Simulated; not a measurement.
## From LDA to G0W0: WO3 (P4/nmm)

Aim: the quasiparticle gap of WO3 (P4/nmm), starting from LDA.

Program: an electronic-structure code. Level of theory: LDA, then G0W0 on it, plane waves, PAW. Results are calculated unless marked as measured.

The database entry behind the starting cell lists a temperature of 1200 K, so it need not match the best structure at ambient conditions.

**1. The structure**

The structure is tetragonal, space group P4/nmm (No. 129). Conventional cell: a = 5.303 Å, b = 5.303 Å, c = 3.935 Å, α = 90.00°, β = 90.00°, γ = 90.00°. Nearest to W lie 6 O at 1.73 to 2.21 Å. Nearest to O lie 2 W at 1.89 Å. Nearest to O lie 2 W at 1.73 to 2.21 Å. Farther neighbours and most contacts between anions are not listed.

Structure file:

```cif
data_structure
_symmetry_space_group_name_H-M 'P 1'
_symmetry_Int_Tables_number 1
_cell_length_a 5.3031
_cell_length_b 5.3031
_cell_length_c 3.9348
_cell_angle_alpha 90.000
_cell_angle_beta 90.000
_cell_angle_gamma 90.000
_cell_volume 110.66
loop_
_atom_site_label
_atom_site_type_symbol
_atom_site_fract_x
_atom_site_fract_y
_atom_site_fract_z
_atom_site_occupancy
W1 W 0.50000 0.00000 0.93360 1
W2 W 0.00000 0.50000 0.06640 1
O3 O 0.25000 0.75000 0.00000 1
O4 O 0.75000 0.75000 0.00000 1
O5 O 0.75000 0.25000 0.00000 1
O6 O 0.25000 0.25000 0.00000 1
O7 O 0.50000 0.00000 0.49400 1
O8 O 0.00000 0.50000 0.50600 1
```

The cell and positions come from the Crystallography Open Database and are kept as given unless a step says otherwise. Spin-orbit coupling is left out unless a step names it. The default PAW set here is soft_2. Its files were made with PBE.

**2. The LDA band structure**

Levels along a band path and on the mesh show where this functional puts the band edges.

This step: DFT, LDA, plane waves, PAW.

input.yaml reads:

```yaml
crystal:
  lattice:
    - [5.3031, 0.0, 0.0]
    - [0.0, 5.3031, 0.0]
    - [0.0, 0.0, 3.9348]
  atoms:
    - { symbol: W, position: [0.5, 0.0, 0.9336] }
    - { symbol: W, position: [0.0, 0.5, 0.0664] }
    - { symbol: O, position: [0.25, 0.75, 0.0] }
    - { symbol: O, position: [0.75, 0.75, 0.0] }
    - { symbol: O, position: [0.75, 0.25, 0.0] }
    - { symbol: O, position: [0.25, 0.25, 0.0] }
    - { symbol: O, position: [0.5, 0.0, 0.494] }
    - { symbol: O, position: [0.0, 0.5, 0.506] }
kpoints:
  mp_grid: { grid: [4, 4, 6] }
  band_path:
    path:
      - [[0.0, 0.0, 0.0], [0.0, 0.5, 0.0], [0.5, 0.5, 0.0], [0.0, 0.0, 0.0], [0.0, 0.0, 0.5], [0.0, 0.5, 0.5], [0.5, 0.5, 0.5], [0.0, 0.0, 0.5]]
      - [[0.0, 0.5, 0.0], [0.0, 0.5, 0.5]]
      - [[0.5, 0.5, 0.0], [0.5, 0.5, 0.5]]
    npoints: 10
hamiltonian:
  xc: lda
scf:
  occupations: { method: fermi_dirac, width: 0.02 }
  n_extra_bands: 6
output:
  eigenvalues: true
  write_density: true
  write_potential: true
  elf: true
  volumetric_format: npy
```

Launch:

```sh
$ dft run input.yaml --threads 3 --pin off --max-ram 64512MiB --backend cuda --events-out ev --progress --plain --runs-dir out --devices 1 --max-vram 24GiB  # rebuilt from the run's record
```

Numbers of over 12 decimals in the logs are rounded to 6 here.

What it wrote:

```text
scf.n_extra_bands = 6 over 32 filled bands (N_el = 64.0): the run solves 38 bands
GPUs: using 1 of 1 available (devices: 1).
Engine: dft, x86_64-unknown-linux-gnu
Pseudopotentials: kind: paw
Pseudopotential: W, paw, valence charge 14, recommended cutoff 420 eV (normal), W.paw
Pseudopotential: O, paw, valence charge 6, recommended cutoff 420 eV (normal), O.paw
Functional definition: SPW92
  exchange = slater_x
  correlation = pw_c
device memory: the entry about to start is reckoned to put 1.6 GiB on a device that reports 62.5 GiB free (of which the cap on the GPU budget leaves the run 24.0 GiB)
GPU FFT provider: cuFFT
GPU libraries: cuBLAS 13.8.1, cuFFT 12.4.0, cuSOLVER 12.3.2
Crystal: 8 atoms, lattice volume = 110.658 Å³
Basis set: ecut = 420 eV, 2141 PW (Γ)
Bands: 38, of which v1, the nominal top of the filled ones, is band 32 counted from 1 (31 counted from 0)
Symmetry: 16 space group operations
Space group: P4/nmm (ITA 129), of the structure as read, at distance tolerance 4.8e-5 Å
k-points: 24 of 96
Non-local potential: W, projectors of the file, l = 0: 3, l = 1: 2, l = 2: 2, l = 3: 1
Non-local potential: O, projectors of the file, l = 0: 2, l = 1: 2, l = 2: 1
PAW form: soft (Blöchl's): semilocal exchange-correlation on the pseudo side does not see the compensation charge
PAW frozen core: W, regenerated for the run's functional, and the local potential with it (the file was generated under x = pbe(κ = 0.804, μ = 0.219515), c = pbe(β = 0.066725))
PAW frozen core: O, regenerated for the run's functional, and the local potential with it (the file was generated under x = pbe(κ = 0.804, μ = 0.219515), c = pbe(β = 0.066725))
PAW one-centre angular grid: W, 590 points (default); XC on 64 Gauss nodes
PAW one-centre angular grid: O, 110 points (default); XC on 64 Gauss nodes
Initial density: superposition of atomic densities (neutral atoms: chi_scale 0, normalization atom), corrected by the library's trained network
Initial wavefunctions: pseudopotential atomic-orbital guess
GPU buffer pool allocated for 34992 grid points (all kernels)
GPU transforms: local potential and band sums: pruned to the plane-wave sphere, on 36×36×27
Functional: x = slater, c = lda
SCF iter   1: F=—  HF=-23593.504415 eV  |F-HF|=—  |Δ(HF+E_count)|=         —  Δρ=1.92e-2  dr2=3.97e-1  ethr=1.77e-3  ⟨swp⟩=6.2  Hψ=3607  notcnv=0
preconditioner: auto → Resta (q_TF=auto, 2.490 Å⁻¹)  ε∞=6.4  [insulator: Δε(μ)=0.213 eV  Ē_g=10.496 eV  σ=0.020 eV  W_gap=0.99  n_scr=30 (ndim 8)  ℏωp=24.5 eV  f_vac=0.199  D(μ)=0.05/eV (n_scr^D=0)  ε∞_Penn≈6.4]
SCF iter   2: F=—  HF=-23593.427653 eV  |F-HF|=—  |Δ(HF+E_count)|=   7.68e-2  Δρ=6.98e-3  dr2=3.90e-2  ethr=6.21e-4  ⟨swp⟩=2.0  Hψ=1646  notcnv=0  defer=24
SCF iter   3: F=—  HF=-23593.419663 eV  |F-HF|=—  |Δ(HF+E_count)|=   7.99e-3  Δρ=2.29e-3  dr2=3.63e-3  ethr=6.10e-5  ⟨swp⟩=2.0  Hψ=1449  notcnv=0  defer=24
SCF iter   4: F=—  HF=-23593.418952 eV  |F-HF|=—  |Δ(HF+E_count)|=   7.11e-4  Δρ=1.02e-3  dr2=1.08e-3  ethr=5.67e-6  ⟨swp⟩=2.2  Hψ=1591  notcnv=0  defer=24
SCF iter   5: F=—  HF=-23593.418873 eV  |F-HF|=—  |Δ(HF+E_count)|=   7.90e-5  Δρ=2.25e-4  dr2=6.83e-5  ethr=1.69e-6  ⟨swp⟩=2.0  Hψ=1305  notcnv=0  defer=24
SCF iter   6: F=—  HF=-23593.418935 eV  |F-HF|=—  |Δ(HF+E_count)|=   6.23e-5  Δρ=7.69e-5  dr2=1.22e-5  ethr=1.07e-7  ⟨swp⟩=2.5  Hψ=1640  notcnv=0  defer=23
SCF iter   7: F=—  HF=-23593.418939 eV  |F-HF|=—  |Δ(HF+E_count)|=   3.92e-6  Δρ=3.02e-5  dr2=1.57e-6  ethr=1.90e-8  ⟨swp⟩=2.6  Hψ=1262  notcnv=0  defer=23
SCF iter   8: F=-23593.418941 eV  HF=-23593.418941 eV  |F-HF|=5.83e-8  |Δ(HF+E_count)|=   1.45e-6  Δρ=5.85e-6  dr2=3.98e-8  ethr=1.56e-10  ⟨swp⟩=6.4  Hψ=3105  notcnv=0
SCF 1 converged in 8 iterations: F = -23593.418941 eV  dr2 = 3.98e-8
  greatest PAW one-centre occupation: 1.000 electrons in one spin orbital (limit 2), on the W atom at site 1 (counted from 0), in its partial waves of l = 0
device memory: the entry about to start is reckoned to put 4.3 GiB on a device that reports 62.5 GiB free (of which the cap on the GPU budget leaves the run 24.0 GiB)
NSCF: frozen V_eff on 93 k-points, pencils in batches of 32, up to order 168
SCF converged after 8 iterations
Free energy (F): -23593.418941 eV
Harris-Foulkes:  -23593.418941 eV  (|F-HF|=5.83e-8)
Internal energy: -23593.418941 eV  (E = F + TS)
E sigma→0 (E₀):  -23593.418941 eV
Entropy (-TS):   -0.000000 eV (-0.000 meV/atom)
Fermi energy:    6.089423 eV
--- Per-component energies (eV) ---
  E_band       = -721.020726
  E_kinetic    = 1935.367335
  E_local      = -5477.020879  (includes V_loc(G=0)·N_el)
  E_nonlocal   = 306.885933
  E_hartree    = 2009.561345
  E_xc         = -957.213071
  E_vxc        = -1026.768285  (∫ρ·V_xc dr)
  E_paw        = -17500.448367  (= ΣΔE_a)
  E_vpaw       = -478.622630  (= ΣTr[D̂ρ^β])
  E_aug_tail   = 0.015075  (compensation charges beyond the density's cutoff)
  E_ewald      = -3911.714148
  E_core_change = 1.147835  (= ΣΔE_core)
  E_smearing   = -0.000000  (= −TS)
  E_closure    = 0.000000  (closes the sum)
  Σ components = -23593.418941   (vs F -23593.418941, Δ=0.00e0)
--- Band table (eV; the first three rows and the last of 24) ---
  k-point 0: bands = [... 28 lower, 4.5824, 4.6656, 4.6656, 5.8220, 6.3465, 7.3678, 7.3678, 10.7608, ... 2 higher]
  k-point 1: bands = [... 28 lower, 4.5210, 4.6671, 4.6671, 5.8245, 6.3501, 8.0085, 8.0085, 10.9111, ... 2 higher]
  k-point 2: bands = [... 28 lower, 4.6551, 5.1634, 5.1634, 5.8276, 6.3567, 9.1538, 9.1538, 11.2313, ... 2 higher]
  k-point 23: bands = [... 28 lower, 3.9571, 3.9571, 5.4404, 5.4404, 9.7270, 9.7270, 9.8805, 9.8805, ... 2 higher]
```

Wall time 5.8 s (1 × NVIDIA H100 80GB HBM3 (shared by 3 runs) with 3 threads of AMD EPYC 7R13 (Zen 3), shared host); peak memory 1 GiB.

In the SCF lines HF is the Harris–Foulkes energy and dr2 the Hartree energy of the density residual, in eV; the loop may stop once dr2 is under the threshold and the program's other checks hold. Hψ counts applications of the Hamiltonian.

This step gave:

| Property | Result |
| --- | --- |
| filled bands | 32 |
| gap | 0.5169 eV |
| valence top at | Z |
| conduction bottom at | Γ |
| least direct gap | 0.5244 eV |

Over mesh and path the gap is 0.517 eV, from k = (0.000, 0.000, 0.500) to k = Γ. The least direct gap found is 0.524 eV, at k = Γ.

Electronic bands along the path, in eV, zero at the top of the highest nominally filled band:

```
    point  band 29  band 30  band 31  band 32  band 33  band 34  band 35  band 36
        Γ    -1.25    -1.16    -1.16    -0.01     0.52     1.54     1.54     4.93
  halfway    -1.78    -1.64    -1.18    -0.29     1.73     2.05     2.23     4.37
        X    -2.02    -2.02    -0.82    -0.82     3.12     3.12     3.46     3.46
  halfway    -1.81    -1.81    -1.33    -1.33     2.20     2.20     3.75     3.75
        M    -1.65    -1.65    -1.48    -1.48     1.69     1.69     4.06     4.06
  halfway    -1.65    -1.53    -1.43    -0.71     1.62     2.55     3.32     3.32
        Γ    -1.25    -1.16    -1.16    -0.01     0.52     1.54     1.54     4.93
  halfway    -1.18    -1.00    -1.00     0.00     0.52     2.76     2.76     5.22
        Z    -1.17    -0.36    -0.36     0.00     0.53     3.87     3.87     5.40
  halfway    -1.16    -0.52    -0.43    -0.28     1.72     4.01     4.09     4.80
        R    -0.89    -0.89    -0.67    -0.67     3.38     3.38     4.52     4.52
  halfway    -1.41    -1.41    -0.48    -0.48     3.74     3.74     4.07     4.07
        A    -1.87    -1.87    -0.39    -0.39     3.90     3.90     4.05     4.05
  halfway    -0.82    -0.80    -0.67    -0.38     2.54     3.88     4.56     4.58
        Z    -1.17    -0.36    -0.36     0.00     0.53     3.87     3.87     5.40
jump to X    -2.02    -2.02    -0.82    -0.82     3.12     3.12     3.46     3.46
  halfway    -1.18    -1.18    -0.79    -0.79     3.33     3.33     3.84     3.84
        R    -0.89    -0.89    -0.67    -0.67     3.38     3.38     4.52     4.52
jump to M    -1.65    -1.65    -1.48    -1.48     1.69     1.69     4.06     4.06
  halfway    -1.71    -1.71    -1.01    -1.01     2.84     2.84     4.05     4.05
        A    -1.87    -1.87    -0.39    -0.39     3.90     3.90     4.05     4.05
```

ELF in the ac plane at fractional y = 0.000, with atoms of W and O within 0.2 Å of it. It is the smooth field of the valence electrons, not physical close to the nuclei.

Values, 11 rows by 15 columns, each cell a mean:
```
0.01 0.02 0.05 0.09 0.11 0.48 0.61 0.12 0.32 0.69 0.23 0.11 0.07 0.04 0.01
0.00 0.02 0.05 0.08 0.09 0.37 0.66 0.51 0.59 0.61 0.17 0.09 0.07 0.03 0.01
0.00 0.01 0.03 0.06 0.09 0.20 0.38 0.45 0.44 0.31 0.13 0.08 0.05 0.02 0.01
0.00 0.01 0.02 0.06 0.20 0.46 0.58 0.60 0.60 0.55 0.34 0.12 0.03 0.01 0.00
0.00 0.00 0.01 0.09 0.38 0.73 0.78 0.60 0.68 0.80 0.60 0.23 0.04 0.01 0.00
0.00 0.00 0.01 0.09 0.40 0.75 0.75 0.43 0.57 0.81 0.62 0.23 0.03 0.00 0.00
0.00 0.00 0.01 0.03 0.21 0.63 0.81 0.80 0.81 0.78 0.43 0.10 0.02 0.00 0.00
0.00 0.00 0.01 0.02 0.06 0.27 0.54 0.66 0.63 0.44 0.14 0.04 0.02 0.01 0.00
0.00 0.01 0.03 0.05 0.06 0.09 0.17 0.25 0.22 0.13 0.07 0.06 0.04 0.02 0.01
0.00 0.02 0.04 0.07 0.10 0.16 0.46 0.64 0.60 0.32 0.11 0.09 0.06 0.03 0.01
0.00 0.02 0.05 0.09 0.12 0.36 0.67 0.54 0.61 0.61 0.17 0.11 0.07 0.03 0.01
```
Columns run along a (5.3 Å), rows up along c (3.9 Å). Atoms in or near the plane, at fractional coordinates: W at (0.50, 0.93), O at (0.50, 0.49).

Valence density in the ac plane at fractional y = 0.000, with atoms of W and O within 0.2 Å of it. It is the smooth field of the valence electrons, not physical close to the nuclei.

Values in e/Å³, 11 rows by 15 columns, each cell a mean:
```
0.0 0.0 0.1 0.2 0.3 1.7 4.7 4.4 4.9 3.6 0.7 0.2 0.1 0.1 0.0
0.0 0.0 0.1 0.1 0.2 1.1 3.6 4.8 4.6 2.5 0.5 0.2 0.1 0.0 0.0
0.0 0.0 0.0 0.1 0.1 0.5 1.5 2.5 2.2 1.0 0.3 0.1 0.0 0.0 0.0
0.0 0.0 0.0 0.0 0.1 0.4 1.3 2.3 1.9 0.8 0.2 0.1 0.0 0.0 0.0
0.0 0.0 0.0 0.0 0.1 0.7 2.8 5.4 4.6 1.5 0.3 0.1 0.0 0.0 0.0
0.0 0.0 0.0 0.0 0.1 0.7 3.6 6.8 5.8 1.9 0.3 0.1 0.0 0.0 0.0
0.0 0.0 0.0 0.0 0.1 0.4 1.8 3.6 3.0 1.0 0.2 0.1 0.0 0.0 0.0
0.0 0.0 0.0 0.0 0.1 0.2 0.6 1.0 0.9 0.4 0.1 0.1 0.0 0.0 0.0
0.0 0.0 0.0 0.1 0.1 0.2 0.4 0.7 0.6 0.3 0.1 0.1 0.1 0.0 0.0
0.0 0.0 0.1 0.1 0.2 0.5 1.5 2.6 2.2 0.9 0.3 0.2 0.1 0.0 0.0
0.0 0.0 0.1 0.2 0.3 1.2 3.8 5.1 4.9 2.6 0.6 0.2 0.1 0.1 0.0
```
Columns run along a (5.3 Å), rows up along c (3.9 Å). Atoms in or near the plane, at fractional coordinates: W at (0.50, 0.93), O at (0.50, 0.49).

(Continued in part 2 of 2.)

[Paths, hosts, dates, memory and timing lines, banners, echoed tables and standing remarks are left out of the program output.]

[Logs are printed without paths, hosts, clocks, repeated set-up lines and the standing remarks that a program may print on its own settings, such as how far it seeks lower states.]

[Runs of the session that timed out or met a known fault of the program may be left out.]

[Cells called generated may have been cut or substituted from an entry of the Crystallography Open Database or the Materials Project.]

[Hosts, paths, dates, database ids (printed as entryN), source tags and the programs' standing remarks are cut or masked in the printed files.]

[Where an RPA ε∞ is given, it is that of the G0W0 mesh and is not shown converged in it. Names of k-points follow the symmetry that the program found, which can be lower than the space group named. Band edges on a path are those of the sampled points; other points can move an edge, and change direct to indirect where valleys lie close.]

[Hybrid gaps are those of their k-mesh and are not shown converged in it.]
